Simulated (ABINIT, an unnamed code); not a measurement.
## H (I4/mmm): elastic constants by linear response

Wanted: the second derivatives of the energy of H (I4/mmm) by strain, field and displacement.

Method: DFT LDA, scalar-relativistic, plane waves, PseudoDojo norm-conserving pseudopotentials, in ABINIT 10.8.3.

**1. The starting structure**

The structure is tetragonal, space group I4/mmm (No. 139). Conventional cell: a = 2.817 Å, b = 2.817 Å, c = 3.863 Å, α = 90.00°, β = 90.00°, γ = 90.00°. Nearest to H lie 1 H at 0.77 Å.

**2. Relaxation**

The harmonic expansion starts where the forces on the atoms vanish, and stress shifts the frequencies, so cell and atoms are relaxed with tight thresholds.

The starting cell comes from a relaxation made beforehand in the unnamed code (LDA, PseudoDojo NC).

relax.abi reads:

```
# relaxation
ionmov 2
optcell 2
dilatmx 1.08
ntime 40
tolmxf 1.0d-05
tolvrs 1.0d-14
prtwf 0
prtden 0
chksymtnons 0

# basis, mesh and filling
ecut 31.0
ecutsm 0.5
ngkpt 10 10 10
nshiftk 1
shiftk 0.0 0.0 0.0
istwfk *1
occopt 1
nband 1
nstep 100
diemac 9.0
prtebands 0
prtgsr 0
useylm 1

# cell and atoms
acell 5.243133092 5.243133092 5.243133092
rprim 
    -0.5076560768 0.5076560768 0.6961110653
    0.5076560768 -0.5076560768 0.6961110653
    0.5076560768 0.5076560768 -0.6961110653
ntypat 1
znucl 1
natom 2
typat 1 1
xred 
    0.9003198833 0.9003198833 0.0
    0.0996801167 0.0996801167 0.0
pp_dirpath "./pseudo"
pseudos "H.upf"
```

Launch:

```sh
> OMP_NUM_THREADS=1 mpirun -n 2 abinit relax.abi > relax.log
```

Numbers of over 12 decimals in the logs are rounded to 6 here.

relax.abo, the main output file:

```text
[banners, grids, parts of the stress and lines that vanish by symmetry left out]
- input  file    -> relax.abi
- output file    -> relax.abo
- root for input  files -> relaxi
[...]
Symmetries : space group I4/m m m (#139); Bravais tI (body-center tetrag.)
[...]
mpw =        1090          nfft =       27000          nkpt =         102
[...]
== DATASET  1 ==================================================================
[...]
cutoff_energies: {ecut:  31.0, pawecutdg:  -1.0, }
[...]
ETOT  1  -1.136806    -1.137E+00 5.405E-05 2.633E+01
 ETOT  2  -1.141602    -4.796E-03 7.580E-09 1.048E-01
 ETOT  3  -1.141608    -5.800E-06 4.482E-08 7.202E-03
 ETOT  4  -1.141608    -3.714E-07 2.701E-09 2.040E-05
 ETOT  5  -1.141608    -3.985E-10 4.096E-12 1.842E-07
[...]
At SCF step    9       vres2   =  6.19E-17 < tolvrs=  1.00E-14 =>converged.
[...]
sigma(1 1)=  3.61057175E-07  sigma(3 2)=  0.00000000E+00
  sigma(2 2)=  3.61057175E-07  sigma(3 1)=  0.00000000E+00
  sigma(3 3)= -2.73355118E-07  sigma(2 1)=  0.00000000E+00
[...]
convergence: {deltae:  6.439E-15, res2:  6.192E-17, residm:  1.064E-20, diffor: null, }
etotal    :  -1.14160814E+00
[...]
ETOT  1  -1.141608    -1.142E+00 3.991E-11 3.704E-07
[...]
At SCF step    5       vres2   =  2.82E-15 < tolvrs=  1.00E-14 =>converged.
[...]
sigma(1 1)=  3.55809722E-07  sigma(3 2)=  0.00000000E+00
  sigma(2 2)=  3.55809722E-07  sigma(3 1)=  0.00000000E+00
  sigma(3 3)=  1.54037147E-07  sigma(2 1)=  0.00000000E+00
[...]
convergence: {deltae: -2.776E-14, res2:  2.820E-15, residm:  7.133E-20, diffor: null, }
etotal    :  -1.14160814E+00
[...]
ETOT  1  -1.141608    -1.142E+00 5.568E-10 8.008E-07
[...]
At SCF step    6       vres2   =  8.64E-17 < tolvrs=  1.00E-14 =>converged.
[...]
sigma(1 1)=  3.43607118E-07  sigma(3 2)=  0.00000000E+00
  sigma(2 2)=  3.43607118E-07  sigma(3 1)=  0.00000000E+00
  sigma(3 3)=  3.82403873E-07  sigma(2 1)=  0.00000000E+00
[...]
convergence: {deltae:  3.619E-14, res2:  8.637E-17, residm:  5.886E-21, diffor: null, }
etotal    :  -1.14160814E+00
[...]
ETOT  1  -1.141608    -1.142E+00 2.981E-10 7.686E-06
[...]
At SCF step    6       vres2   =  5.56E-16 < tolvrs=  1.00E-14 =>converged.
[...]
sigma(1 1)=  3.05727832E-07  sigma(3 2)=  0.00000000E+00
  sigma(2 2)=  3.05727832E-07  sigma(3 1)=  0.00000000E+00
  sigma(3 3)=  6.43458154E-07  sigma(2 1)=  0.00000000E+00
[...]
convergence: {deltae:  3.997E-14, res2:  5.561E-16, residm:  3.371E-20, diffor: null, }
etotal    :  -1.14160815E+00
[...]
ETOT  1  -1.141608    -1.142E+00 2.737E-10 4.661E-05
[...]
At SCF step    6       vres2   =  2.56E-15 < tolvrs=  1.00E-14 =>converged.
[...]
sigma(1 1)=  2.17572613E-07  sigma(3 2)=  0.00000000E+00
  sigma(2 2)=  2.17572613E-07  sigma(3 1)=  0.00000000E+00
[...]
convergence: {deltae:  6.217E-15, res2:  2.562E-15, residm:  1.177E-19, diffor: null, }
etotal    :  -1.14160815E+00
[...]
ETOT  1  -1.141608    -1.142E+00 3.906E-08 1.077E-04
[...]
At SCF step    6       vres2   =  4.52E-15 < tolvrs=  1.00E-14 =>converged.
[...]
convergence: {deltae:  1.954E-14, res2:  4.522E-15, residm:  2.234E-19, diffor: null, }
etotal    :  -1.14160816E+00
[...]
ETOT  1  -1.141608    -1.142E+00 5.973E-10 5.875E-05
[...]
At SCF step    6       vres2   =  1.60E-15 < tolvrs=  1.00E-14 =>converged.
[...]
sigma(2 2)=  3.40628108E-09  sigma(3 1)=  0.00000000E+00
  sigma(3 3)=  3.36417338E-07  sigma(2 1)=  0.00000000E+00
[...]
convergence: {deltae: -2.487E-14, res2:  1.599E-15, residm:  1.087E-19, diffor: null, }
etotal    :  -1.14160817E+00
[...]
ETOT  1  -1.141608    -1.142E+00 3.422E-12 1.901E-06
[...]
ETOT  5  -1.141608     1.354E-14 7.059E-19 2.922E-14
 ETOT  6  -1.141608    -1.332E-14 3.017E-21 8.186E-17
 At SCF step    6       vres2   =  8.19E-17 < tolvrs=  1.00E-14 =>converged.
[...]
sigma(1 1)= -8.99726333E-09  sigma(3 2)=  0.00000000E+00
  sigma(2 2)= -8.99726333E-09  sigma(3 1)=  0.00000000E+00
  sigma(3 3)=  5.81783905E-08  sigma(2 1)=  0.00000000E+00
[...]
convergence: {deltae: -1.332E-14, res2:  8.186E-17, residm:  3.017E-21, diffor: null, }
etotal    :  -1.14160817E+00
[...]
At Broyd/MD step   8, gradients are converged :
[...]
sigma(1 1)= -8.99726333E-09  sigma(3 2)=  0.00000000E+00
  sigma(2 2)= -8.99726333E-09  sigma(3 1)=  0.00000000E+00
  sigma(3 3)=  5.81783905E-08  sigma(2 1)=  0.00000000E+00
[...]
- sigma(1 1)= -2.64708626E-04  sigma(3 2)=  0.00000000E+00
- sigma(2 2)= -2.64708626E-04  sigma(3 1)=  0.00000000E+00
- sigma(3 3)=  1.71166734E-03  sigma(2 1)=  0.00000000E+00
[...]
fcart     -2.3270371667E-22 -2.3270371667E-22  4.8456203129E-06
           strten     -8.9972633328E-09 -8.9972633328E-09  5.8178390472E-08
================================================================================

[key lines of the parts left out:]
pressure_GPa:  -3.9408E-04
Total energy (etotal) [Ha]= -1.14160816690516E+00
```

Run time: 21 s. Hardware: 2 MPI ranks of Arm Neoverse N1, shared host; 42 s of CPU time.

Little changed from the start: no atom moved by 0.005 Å and no cell edge by 0.1 %.

Read from the output:

| Item | Value |
| --- | --- |
| volume per atom | 7.652 Å³ |
| pressure | -3.94e-4 GPa |

**3. Self-consistent run for the response**

The response is built on these wavefunctions, so the potential is converged far more tightly than an energy would need. ecutsm smooths the kinetic energy at the cutoff, which the strain response needs since the basis changes with the cell.

gs.abi reads:

```
# ground state
tolvrs 1.0d-16
prtden 1
prtwf 1

# basis, mesh and filling
ecut 31.0
ecutsm 0.5
ngkpt 12 12 12
nshiftk 1
shiftk 0.0 0.0 0.0
istwfk *1
occopt 1
nband 1
nstep 100
diemac 9.0
prtebands 0
prtgsr 0
useylm 1

# cell and atoms
acell 5.240713062 5.240713062 5.240713062
rprim 
    -0.5076069232 0.5076069232 0.6961827513
    0.5076069232 -0.5076069232 0.6961827513
    0.5076069232 0.5076069232 -0.6961827513
ntypat 1
znucl 1
natom 2
typat 1 1
xred 
    0.9002742729 0.9002742729 0.0
    0.0997257271 0.0997257271 0.0
pp_dirpath "./pseudo"
pseudos "H.upf"
```

Launch:

```sh
> OMP_NUM_THREADS=1 mpirun -n 2 abinit gs.abi > gs.log
```

gs.abo, the main output file:

```text
[banners, grids, parts of the stress and lines that vanish by symmetry left out]
- input  file    -> gs.abi
- output file    -> gs.abo
- root for input  files -> gsi
[...]
Symmetries : space group I4/m m m (#139); Bravais tI (body-center tetrag.)
[...]
mpw =         881          nfft =       27000          nkpt =         163
[...]
== DATASET  1 ==================================================================
[...]
cutoff_energies: {ecut:  31.0, pawecutdg:  -1.0, }
[...]
ETOT  1  -1.136809    -1.137E+00 6.820E-05 2.632E+01
 ETOT  2  -1.141602    -4.792E-03 1.135E-08 1.044E-01
 ETOT  3  -1.141607    -5.793E-06 4.507E-08 7.160E-03
 ETOT  4  -1.141608    -3.688E-07 2.509E-09 2.029E-05
 ETOT  5  -1.141608    -3.929E-10 3.802E-12 1.820E-07
 ETOT  6  -1.141608    -3.280E-12 3.946E-14 4.634E-10
 ETOT  7  -1.141608    -1.932E-14 2.167E-16 3.386E-12
 ETOT  8  -1.141608    -3.775E-14 1.655E-18 2.044E-14
 ETOT  9  -1.141608    -5.551E-15 1.116E-20 6.001E-17
 At SCF step    9       vres2   =  6.00E-17 < tolvrs=  1.00E-16 =>converged.
[...]
sigma(1 1)=  2.41252005E-07  sigma(3 2)=  0.00000000E+00
  sigma(2 2)=  2.41252005E-07  sigma(3 1)=  0.00000000E+00
  sigma(3 3)=  1.88259169E-07  sigma(2 1)=  0.00000000E+00
[...]
convergence: {deltae: -5.551E-15, res2:  6.001E-17, residm:  1.116E-20, diffor: null, }
etotal    :  -1.14160786E+00
[...]
sigma(1 1)=  2.41252005E-07  sigma(3 2)=  0.00000000E+00
  sigma(2 2)=  2.41252005E-07  sigma(3 1)=  0.00000000E+00
  sigma(3 3)=  1.88259169E-07  sigma(2 1)=  0.00000000E+00
[...]
- sigma(1 1)=  7.09787903E-03  sigma(3 2)=  0.00000000E+00
- sigma(2 2)=  7.09787903E-03  sigma(3 1)=  0.00000000E+00
- sigma(3 3)=  5.53877596E-03  sigma(2 1)=  0.00000000E+00
[...]
fcart     -4.2889288459E-23 -4.2889288459E-23  4.4431710234E-06
           strten      2.4125200470E-07  2.4125200470E-07  1.8825916855E-07
================================================================================

[key lines of the parts left out:]
pressure_GPa:  -6.5782E-03
```

Wall time 5.4 s (2 MPI ranks).

Read from the output:

```
pressure : -0.006578 GPa
```

The cell stands at -0.0066 GPa, close enough for phonons.

**4. Empty bands**

Empty bands on the ground state's density check that the gap assumed so far is there in this cell.

gap.abi reads:

```
# empty bands on the ground state's density
iscf -2
getden_filepath "gso_DEN"
tolwfr 1.0d-12
nbdbuf 2
prtwf 0

# basis, mesh and filling
ecut 31.0
ecutsm 0.5
ngkpt 12 12 12
nshiftk 1
shiftk 0.0 0.0 0.0
istwfk *1
occopt 1
nband 5
nstep 100
diemac 9.0
prtebands 0
prtgsr 0
useylm 1

# cell and atoms
acell 5.240713062 5.240713062 5.240713062
rprim 
    -0.5076069232 0.5076069232 0.6961827513
    0.5076069232 -0.5076069232 0.6961827513
    0.5076069232 0.5076069232 -0.6961827513
ntypat 1
znucl 1
natom 2
typat 1 1
xred 
    0.9002742729 0.9002742729 0.0
    0.0997257271 0.0997257271 0.0
pp_dirpath "./pseudo"
pseudos "H.upf"
```

Launch:

```sh
> OMP_NUM_THREADS=1 mpirun -n 2 abinit gap.abi > gap.log
```

gap.abo, the main output file:

```text
[banners, grids, parts of the stress and lines that vanish by symmetry left out]
- input  file    -> gap.abi
- output file    -> gap.abo
- root for input  files -> gapi
[...]
Symmetries : space group I4/m m m (#139); Bravais tI (body-center tetrag.)
[...]
mpw =         881          nfft =       27000          nkpt =         163
[...]
== DATASET  1 ==================================================================
[...]
cutoff_energies: {ecut:  31.0, pawecutdg:  -1.0, }
[...]
-outvars: echo values of variables after computation
            acell      5.2407130620E+00  5.2407130620E+00  5.2407130620E+00 Bohr
================================================================================
```

Wall time 8.1 s (2 MPI ranks); 16 s of CPU time.

Numbers from this step:

* gap on the k-mesh: 7.192 eV

In this cell the gap on the mesh is 7.2 eV, indirect (smallest direct 7.7 eV), so fixed occupations hold.

**5. Zone-centre response**

The derivative of the wavefunctions by k comes first, since the response to a field is built on it; then the field and the displacements that symmetry doesn't supply are solved at q = 0. Strain perturbations add the elastic tensor; with an inversion centre the piezoelectric one vanishes.

It reads the wavefunctions written in step 3.

dfpt_gamma.abi reads:

```
ndtset 2

# common to the responses
getwfk_filepath "gso_WFK"
kptopt 2
nqpt 1
qpt 0.0 0.0 0.0
asr 0
chneut 0

# d/dk
rfelfd1 2
rfdir1 1 1 1
iscf1 -3
tolwfr1 1.0d-20

# displacements, field, strain
rfphon2 1
rfatpol2 1 2
rfdir2 1 1 1
rfelfd2 3
getddk2 1
rfstrs2 3
tolvrs2 1.0d-10
prtwf2 0

# basis, mesh and filling
ecut 31.0
ecutsm 0.5
ngkpt 12 12 12
nshiftk 1
shiftk 0.0 0.0 0.0
istwfk *1
occopt 1
nband 1
nstep 100
diemac 9.0
prtebands 0
prtgsr 0
useylm 1

# cell and atoms
acell 5.240713062 5.240713062 5.240713062
rprim 
    -0.5076069232 0.5076069232 0.6961827513
    0.5076069232 -0.5076069232 0.6961827513
    0.5076069232 0.5076069232 -0.6961827513
ntypat 1
znucl 1
natom 2
typat 1 1
xred 
    0.9002742729 0.9002742729 0.0
    0.0997257271 0.0997257271 0.0
pp_dirpath "./pseudo"
pseudos "H.upf"
```

Launch:

```sh
> OMP_NUM_THREADS=1 mpirun -n 2 abinit dfpt_gamma.abi > dfpt_gamma.log
```

dfpt_gamma.abo, the main output file:

```text
[banners, grids, parts of the stress and lines that vanish by symmetry left out]
- input  file    -> dfpt_gamma.abi
- output file    -> dfpt_gamma.abo
- root for input  files -> dfpt_gammai
[...]
DATASET    1 : space group I4/m m m (#139); Bravais tI (body-center tetrag.)
[...]
nfft =       27000          nkpt =         868
[...]
DATASET    2 : space group I4/m m m (#139); Bravais tI (body-center tetrag.)
[...]
nfft =       27000          nkpt =         868
[...]
== DATASET  1 ==================================================================
[...]
cutoff_energies: {ecut:  31.0, pawecutdg:  -1.0, }
[...]
-  1.00000   1.00000  180309                  znucl, zion, pspdat
[...]
Perturbation : derivative vs k along direction   1
[...]
-ETOT  1  -4.311204     -4.311E+00 2.342E+02 0.000E+00
 ETOT  2  -4.313329     -2.125E-03 3.187E-01 0.000E+00
 ETOT  3  -4.313329     -2.347E-07 5.710E-06 0.000E+00
 ETOT  4  -4.313329     -6.076E-11 2.584E-09 0.000E+00
 ETOT  5  -4.313329     -7.994E-15 2.816E-13 0.000E+00
[...]
At SCF step    7   max residual=  9.97E-21 < tolwfr=  1.00E-20 =>converged.
[...]
Perturbation : derivative vs k along direction   2
[...]
-ETOT  1  -4.311204     -4.311E+00 2.342E+02 0.000E+00
[...]
At SCF step    7   max residual=  9.97E-21 < tolwfr=  1.00E-20 =>converged.
[...]
Perturbation : derivative vs k along direction   3
[...]
-ETOT  1  -5.636304     -5.636E+00 8.866E+01 0.000E+00
[...]
At SCF step    7   max residual=  9.97E-21 < tolwfr=  1.00E-20 =>converged.
[...]
1        1       1.2119101494    0.0000000000
     1        2      -0.3211407888   -0.0000000000
     1        3      -0.6108449628    0.0000000000
     2        1      -0.3211407888   -0.0000000000
     2        2       1.2119101494    0.0000000000
     2        3      -0.6108449628   -0.0000000000
     3        1      -0.6108449628    0.0000000000
     3        2      -0.6108449628   -0.0000000000
     3        3       2.2796168948    0.0000000000
[...]
== DATASET  2 ==================================================================
[...]
cutoff_energies: {ecut:  31.0, pawecutdg:  -1.0, }
[...]
Perturbation : displacement of atom   1   along direction   1
[...]
-ETOT  1   4.382268     -2.794E+01 1.048E-01 7.171E+02
[...]
At SCF step    8       vres2   =  4.27E-11 < tolvrs=  1.00E-10 =>converged.
[...]
Perturbation : homogeneous electric field along direction   1
[...]
-ETOT  1  -17.164765954604     -1.716E+01 1.039E+00 1.426E+03
[...]
At SCF step    8       vres2   =  4.53E-12 < tolvrs=  1.00E-10 =>converged.
[...]
-ETOT  1  7.39634501084463E-02 -2.385E+00 3.638E+02 1.450E+02
[...]
At SCF step    8       vres2   =  2.58E-12 < tolvrs=  1.00E-10 =>converged.
[...]
-ETOT  1  7.39634526271142E-02 -2.385E+00 3.638E+02 1.450E+02
[...]
At SCF step    8       vres2   =  2.58E-12 < tolvrs=  1.00E-10 =>converged.
[...]
-ETOT  1  0.711485     -1.310E+00 1.797E+01 1.756E+01
[...]
At SCF step    7       vres2   =  1.60E-11 < tolvrs=  1.00E-10 =>converged.
[...]
-ETOT  1  2.52540896143992E-02 -8.921E-01 1.728E+02 4.199E+00
[...]
At SCF step    6       vres2   =  9.35E-12 < tolvrs=  1.00E-10 =>converged.
[...]
-ETOT  1  2.52540899928438E-02 -8.921E-01 1.728E+02 4.199E+00
[...]
At SCF step    6       vres2   =  9.35E-12 < tolvrs=  1.00E-10 =>converged.
[...]
-ETOT  1  1.23881378904847E-02 -1.323E+00 2.324E+02 1.120E+01
[...]
ETOT  5  1.14423837385863E-02 -1.090E-10 1.078E-12 4.560E-09
 ETOT  6  1.14423837384308E-02 -1.554E-13 1.334E-15 8.542E-12
 At SCF step    6       vres2   =  8.54E-12 < tolvrs=  1.00E-10 =>converged.
[...]
Dielectric tensor, in cartesian coordinates,
[...]
1    4   1    4         1.8743297476        -0.0000000000
   1    4   2    4         0.0000000000        -0.0000000000
   1    4   3    4        -0.0000000000        -0.0000000000
   2    4   1    4        -0.0000000000        -0.0000000000
   2    4   2    4         1.8743297476        -0.0000000000
   2    4   3    4        -0.0000000000        -0.0000000000
   3    4   1    4        -0.0000000000        -0.0000000000
   3    4   2    4        -0.0000000000        -0.0000000000
   3    4   3    4         2.2832094877        -0.0000000000
  Effective charges, in cartesian coordinates,
[...]
1    1   1    4         0.0000021092         0.0000000000
   2    1   1    4        -0.0000000000         0.0000000000
   3    1   1    4        -0.0000000000         0.0000000000
   1    2   1    4         0.0000021092         0.0000000000
   2    2   1    4        -0.0000000000         0.0000000000
[...]
Effective charges, in cartesian coordinates,
[...]
Rigid-atom elastic tensor , in cartesian coordinates,
[...]
Rigid-atom proper piezoelectric tensor, in cartesian coordinates,
[...]
2    4   2    6         0.0000000000         0.0000000000
   2    4   3    6         0.0000000000         0.0000000000
   3    4   1    5         0.0000000000         0.0000000000
   3    4   2    5         0.0000000000         0.0000000000
   3    4   3    5         0.0000000000         0.0000000000
   3    4   1    6         0.0000000000         0.0000000000
   3    4   2    6         0.0000000000         0.0000000000
   3    4   3    6         0.0000000000         0.0000000000
  Phonon wavevector (reduced coordinates) :  0.00000  0.00000  0.00000
 Phonon energies in Hartree :
[...]
Phonon frequencies in cm-1    :
- -2.977546E-01 -2.977542E-01  2.767900E-01  2.155174E+02  2.155174E+02
-  4.075369E+03
  Phonon at Gamma, with non-analyticity in the
[...]
Phonon energies in Hartree :
[...]
Phonon frequencies in cm-1    :
- -2.977546E-01 -2.977288E-01  2.767900E-01  2.155174E+02  2.155174E+02
-  4.075369E+03
  Phonon at Gamma, with non-analyticity in the
[...]
Phonon energies in Hartree :
[...]
Phonon frequencies in cm-1    :
- -2.977542E-01 -2.977292E-01  2.767900E-01  2.155174E+02  2.155174E+02
-  4.075369E+03
  Phonon at Gamma, with non-analyticity in the
[...]
Phonon energies in Hartree :
[...]
Phonon frequencies in cm-1    :
- -2.977546E-01 -2.977542E-01  2.767934E-01  2.155174E+02  2.155174E+02
-  4.075369E+03
[...]
fcart2     0.0000000000E+00  0.0000000000E+00  0.0000000000E+00
           strten2     0.0000000000E+00  0.0000000000E+00  0.0000000000E+00
================================================================================
```

The job ended after 1.9 min (2 MPI ranks).

Read from the output:

| Quantity | Value |
| --- | --- |
| miss of the charge sum rule | 4.22e-6 e |
| largest acoustic frequency at the zone centre before the sum rule | -0.3 cm⁻¹ |
| highest optical zone-centre mode (no LO-TO term) | 4075 cm⁻¹ |
| lowest optical zone-centre mode | 215.5 cm⁻¹ |
| mean high-frequency dielectric constant | 2.011 |

The Born charge (rows field, columns displacement), before the sum rule vanishes on all sites.

High-frequency dielectric tensor:

```
1.87 0.00 0.00
0.00 1.87 0.00
0.00 0.00 2.28
```

The acoustic modes at Γ come out as far as 0.3 cm⁻¹ from zero, where they should vanish, a small numerical error; the Born charges miss their sum rule by 4.2e-6 e, which is good.

(Continued in part 2 of 3.)

[Host names and launcher messages were left out of these logs when they were recorded.]

[Logs are printed without paths, hosts, clocks, repeated set-up lines and the standing remarks that a program may print on its own settings, such as how far it seeks lower states.]

[Hosts, paths, dates, database ids (printed as entryN), source tags and the programs' standing remarks are cut or masked in the printed files.]
